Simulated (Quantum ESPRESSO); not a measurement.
# YbZn: which magnetic order is lowest, part 2 of 2

Wanted: the moments of YbZn and the energy of each order that was tried.

Quantum ESPRESSO 7.5; PBE; plane waves with SSSP 1.3 efficiency PBE potentials, no spin-orbit coupling.

So far: Starting point; Run 1, typed as ferro +; Run 2 (antiferro q=(0,0,1/2) +−); Run 3 (antiferro q=(0,1/2,1/2) +−).

### Step 5. Run 4 (antiferro q=(1/2,1/2,1/2) +−)

The cell is doubled to 4 atoms to hold this order.

Contents of pw.in:

```
&CONTROL
  calculation = 'scf'
  prefix = 'pwscf'
  outdir = './tmp'
  pseudo_dir = './pseudo'
  disk_io = 'nowf'
/
&SYSTEM
  ibrav = 0
  celldm(1) = 8
  nat = 4
  ntyp = 3
  ecutwfc = 50
  ecutrho = 400
  nbnd = 55
  occupations = 'smearing'
  smearing = 'fd'
  degauss = 0.00734986
  nspin = 2
  starting_magnetization(1) = 0.0417
  starting_magnetization(2) = -0.0417
  starting_magnetization(3) = 0
/
&ELECTRONS
  conv_thr = 8d-09
  electron_maxstep = 150
  mixing_beta = 0.3
/
ATOMIC_SPECIES
Yb1   173.0540 Yb.paw.z_24.atompaw.wentzcovitch.v1.2.upf
Yb2   173.0540 Yb.paw.z_24.atompaw.wentzcovitch.v1.2.upf
Zn     65.3800 Zn_pbe_v1.uspp.F.UPF
CELL_PARAMETERS alat
   1.7144540265667    0.0000000000000    0.0000000000000
   0.8572270132834    0.8572270132834    0.0000000000000
   0.8572270132834    0.0000000000000    0.8572270132834
ATOMIC_POSITIONS crystal
Yb1     0.0000000000    0.0000000000    0.0000000000
Yb2     0.5000000000    0.0000000000    0.0000000000
Zn      0.7500000000    0.5000000000    0.5000000000
Zn      0.2500000000    0.5000000000    0.5000000000
K_POINTS automatic
4 8 8 0 0 0
```

Command:

```sh
$ OMP_NUM_THREADS=1 mpirun -n 2 pw.x -nk 2 -in pw.in > pw.out
```

What it wrote:

```text
     [... lines left out ...]
Program PWSCF v.7.5 starts
     [... lines left out ...]
     number of atoms/cell      =            4
     [... lines left out ...]
     number of electrons       =        88.00
     number of Kohn-Sham states=           55
     kinetic-energy cutoff     =      50.0000  Ry
     charge density cutoff     =     400.0000  Ry
     scf convergence threshold =      8.0E-09
     [... lines left out ...]
     48 Sym. Ops., with inversion, found
     [... lines left out ...]
     number of k points=    19  Fermi-Dirac smearing, width (Ry)=  0.0073
     [... lines left out ...]
     iteration # 57     ecut=    50.00 Ry     beta= 0.30
     [... lines left out ...]
     Magnetic moment per site  (integrated on atomic sphere of radius R)
     atom   1 (R=0.306)  charge= 22.1153  magn=  0.0000
     atom   2 (R=0.306)  charge= 22.1153  magn= -0.0000
     atom   3 (R=0.306)  charge= 19.4229  magn=  0.0000
     atom   4 (R=0.306)  charge= 19.4229  magn=  0.0000
     [... lines left out ...]
     the Fermi energy is    12.5299 ev
!    total energy              =   -2945.42283677 Ry
     estimated scf accuracy    <          3.3E-09 Ry
     smearing contrib. (-TS)   =      -0.01710048 Ry
     [... lines left out ...]
     total magnetization       =     0.00 Bohr mag/cell
     absolute magnetization    =     0.00 Bohr mag/cell
     convergence has been achieved in  57 iterations
```

It took 14 min on 2 MPI ranks of Arm Neoverse V1, shared host; peak memory 1.1 GiB; 28 min of CPU time.

Numbers from this step:

```
smearing term TS       : 0.2327 eV
magnetization          : 0 μB
absolute magnetization : 0 μB
final state            : non-magnetic
largest moment         : 0 μB
```

### Step 6. Run 5, typed as no spin polarisation

Contents of pw.in:

```
&CONTROL
  calculation = 'scf'
  prefix = 'pwscf'
  outdir = './tmp'
  pseudo_dir = './pseudo'
  disk_io = 'nowf'
/
&SYSTEM
  ibrav = 0
  celldm(1) = 8
  nat = 2
  ntyp = 2
  ecutwfc = 50
  ecutrho = 400
  nbnd = 30
  occupations = 'smearing'
  smearing = 'fd'
  degauss = 0.00734986
/
&ELECTRONS
  conv_thr = 4d-09
  electron_maxstep = 150
  mixing_beta = 0.3
/
ATOMIC_SPECIES
Yb    173.0540 Yb.paw.z_24.atompaw.wentzcovitch.v1.2.upf
Zn     65.3800 Zn_pbe_v1.uspp.F.UPF
CELL_PARAMETERS alat
   0.8572270132834    0.0000000000000    0.0000000000000
   0.0000000000000    0.8572270132834    0.0000000000000
   0.0000000000000    0.0000000000000    0.8572270132834
ATOMIC_POSITIONS crystal
Yb      0.0000000000    0.0000000000    0.0000000000
Zn      0.5000000000    0.5000000000    0.5000000000
K_POINTS automatic
8 8 8 0 0 0
```

What it wrote:

```text
     [... lines left out ...]
Program PWSCF v.7.5 starts
     [... lines left out ...]
     number of atoms/cell      =            2
     [... lines left out ...]
     number of electrons       =        44.00
     number of Kohn-Sham states=           30
     kinetic-energy cutoff     =      50.0000  Ry
     charge density cutoff     =     400.0000  Ry
     scf convergence threshold =      4.0E-09
     [... lines left out ...]
     48 Sym. Ops., with inversion, found
     [... lines left out ...]
     number of k points=    35  Fermi-Dirac smearing, width (Ry)=  0.0073
     [... lines left out ...]
     iteration # 28     ecut=    50.00 Ry     beta= 0.30
     [... lines left out ...]
     the Fermi energy is    12.5298 ev
!    total energy              =   -1472.71144813 Ry
     estimated scf accuracy    <          5.0E-11 Ry
     smearing contrib. (-TS)   =      -0.00854938 Ry
     [... lines left out ...]
     convergence has been achieved in  28 iterations
```

It took 65 s on 2 MPI ranks; peak memory 0.54 GiB; 2.2 min of CPU time.

Read from the output:

| Quantity | Value |
| --- | --- |
| smearing term TS | 0.1163 eV |
| final state | non-magnetic (no spin polarisation) |

### Step 7. A faulty input

As a test, an input with a fault in it is run.

Contents of pw.in:

```
&CONTROL
  calculation = 'scf'
  prefix = 'pwscf'
  outdir = './tmp'
  pseudo_dir = './pseudo'
  disk_io = 'nowf'
/
&SYSTEM
  ibrav = 0
  nat = 2
  ntyp = 2
  ecutwfc = 16
  ecutrho = 400
  nbnd = 30
  occupations = 'smearing'
  smearing = 'fd'
  degauss = 0.00734986
  nspin = 2
  starting_magnetization(1) = 0.0417
  starting_magnetization(2) = 0
/
&ELECTRONS
  conv_thr = 4d-09
  electron_maxstep = 100
  mixing_beta = 0.3
/
ATOMIC_SPECIES
Yb    173.0540 Yb.paw.z_24.atompaw.wentzcovitch.v1.2.upf
Zn     65.3800 Zn_pbe_v1.uspp.F.UPF
CELL_PARAMETERS angstrom
   3.6290000000    0.0000000000    0.0000000000
   0.0000000000    3.6290000000    0.0000000000
   0.0000000000    0.0000000000    3.6290000000
ATOMIC_POSITIONS crystal
Yb      0.0000000000    0.0000000000    0.0000000000
Zn      0.5000000000    0.5000000000    0.5000000000
K_POINTS automatic
8 8 8 0 0 0
```

What it wrote:

```text
[banner, memory and clock lines left out]
Program PWSCF v.7.5 starts

     file Yb.paw.z_24.atompaw.wentzcovitch.v1.2.upf: wavefunction(s)  6S 0P 5D 0D 4F 0F renormalized
     Message from routine setup:
     using ibrav=0 with symmetry is DISCOURAGED, use correct ibrav instead

     bravais-lattice index     =            0
     lattice parameter (alat)  =       6.8578  a.u.
     unit-cell volume          =     322.5206 (a.u.)^3
     number of atoms/cell      =            2
     number of atomic types    =            2
     number of electrons       =        44.00
     number of Kohn-Sham states=           30
     kinetic-energy cutoff     =      16.0000  Ry
     charge density cutoff     =     400.0000  Ry
     scf convergence threshold =      4.0E-09
     mixing beta               =       0.3000
     number of iterations used =            8  plain     mixing
     Exchange-correlation= SLA  PW   PBE  PBE
                           (   1   4   3   4   0   0   0)

     [... lines left out ...]
     PseudoPot. # 1 for Yb read from file:
     Yb.paw.z_24.atompaw.wentzcovitch.v1.2.upf
     Pseudo is Projector augmented-wave + core cor, Zval = 24.0

     PseudoPot. # 2 for Zn read from file:
     Zn_pbe_v1.uspp.F.UPF
     Pseudo is Ultrasoft, Zval = 20.0

     atomic species   valence    mass     pseudopotential
     Yb               24.00   173.05400     Yb( 1.00)
     Zn               20.00    65.38000     Zn( 1.00)

     Starting magnetic structure
     atomic species   magnetization
     Yb              0.042
     Zn              0.000

     48 Sym. Ops., with inversion, found

   Cartesian axes

     site n.     atom                  positions (alat units)
         1        Yb     tau(   1) = (   0.0000000   0.0000000   0.0000000  )
         2        Zn     tau(   2) = (   0.5000000   0.5000000   0.5000000  )

     number of k points=    35  Fermi-Dirac smearing, width (Ry)=  0.0073

     Dense  grid:    43507 G-vectors     FFT dimensions: (  45,  45,  45)

     Smooth grid:     2801 G-vectors     FFT dimensions: (  18,  18,  18)

     Generating pointlists ...
     new r_m :   0.3572 (alat units)  2.4499 (a.u.) for type    1
     new r_m :   0.3572 (alat units)  2.4499 (a.u.) for type    2

     Initial potential from superposition of free atoms

     starting charge      43.9958, renormalised to      44.0000
     Starting wfcs are   45 randomized atomic wfcs
     Checking if some PAW data can be deallocated...

     Self-consistent Calculation

     iteration #  1     ecut=    16.00 Ry     beta= 0.30
     Davidson diagonalization with overlap
     ethr =  1.00E-02,  avg # of iterations =  3.3

     total energy              =   -1459.05577412 Ry
     estimated scf accuracy    <      14.00715562 Ry

     total magnetization       =     0.13 Bohr mag/cell
     absolute magnetization    =     0.16 Bohr mag/cell

     [... further iterations left out ...]

     iteration # 43     ecut=    16.00 Ry     beta= 0.30
     Davidson diagonalization with overlap
     ethr =  1.44E-10,  avg # of iterations =  1.0

     Magnetic moment per site  (integrated on atomic sphere of radius R)
     atom   1 (R=0.357)  charge= 22.1644  magn= -0.0000
     atom   2 (R=0.357)  charge= 19.3664  magn=  0.0000

     End of self-consistent calculation

     [... lines left out ...]
     the Fermi energy is    12.6425 ev

!    total energy              =   -1463.66038817 Ry
     estimated scf accuracy    <          7.9E-11 Ry
     smearing contrib. (-TS)   =      -0.00798620 Ry
     internal energy E=F+TS    =   -1463.65240196 Ry

     The total energy is F=E-TS. E is the sum of the following terms:
     one-electron contribution =    -726.42719072 Ry
     hartree contribution      =     344.18732496 Ry
     xc contribution           =     -78.39116264 Ry
     ewald contribution        =    -516.06237560 Ry
     one-center paw contrib.   =    -486.95899796 Ry

     total magnetization       =     0.00 Bohr mag/cell
     absolute magnetization    =     0.00 Bohr mag/cell

     convergence has been achieved in  43 iterations
```

It took 2 min on 2 MPI ranks; peak memory 0.52 GiB; 4.1 min of CPU time.

Convergence was reached, yet the input spoils the result.

The fault in the input: a cutoff far too low.

### Step 8. Energies of the orders

An order is kept where moments of 0.15 μB or more survive with the typed signs; meshes match where a doubled cell samples the same k points as the first cell.

Orders:

| start | final state | typed order kept | energy over the lowest (meV a seeded atom) | largest site moment (μB) | net moment (μB a cell of the first run) | mesh matched | CPU time (s) |
| --- | --- | --- | --- | --- | --- | --- | --- |
| ferro + | non-magnetic | no | 0.4063 | 0 | 0 | yes | 300.3 |
| antiferro q=(0,0,1/2) +- | non-magnetic | no | 0.4063 | 0 | 0 | yes | 1129 |
| antiferro q=(0,1/2,1/2) +- | non-magnetic | no | 0.4053 | 0 | 0 | yes | 1349 |
| antiferro q=(1/2,1/2,1/2) +- | non-magnetic | no | 0.4047 | 0 | 0 | yes | 1659 |
| no spin polarisation | non-magnetic | - | 0 | 0 | 0 | yes | 130.7 |

### Step 9. Results

| Property | Result |
| --- | --- |
| lowest state found | non-magnetic (from ferro +, antiferro q=(0,0,1/2) +-, antiferro q=(0,1/2,1/2) +-, antiferro q=(1/2,1/2,1/2) +- and no spin polarisation) |
| largest site moment | 0 μB |

The lowest state carries no moment, and no start kept one. Only these 5 starts were compared; other wavevectors, canted and longer-period orders were not. Energies are free energies at an electronic temperature of 1160 K, which lowers moments and differences where the moments are itinerant.

[Logs and program files are shortened in this print: banners, set-up blocks, solver, clock and traceback lines can be left out without a mark of their own.]

[Logs are printed without paths, hosts, clocks, repeated set-up lines and the standing remarks that a program may print on its own settings, such as how far it seeks lower states.]

[Hosts, paths, dates, database ids (printed as entryN), source tags and the programs' standing remarks are cut or masked in the printed files.]

[Where a cell is said to come from a database of computed structures, the database is the Materials Project.]
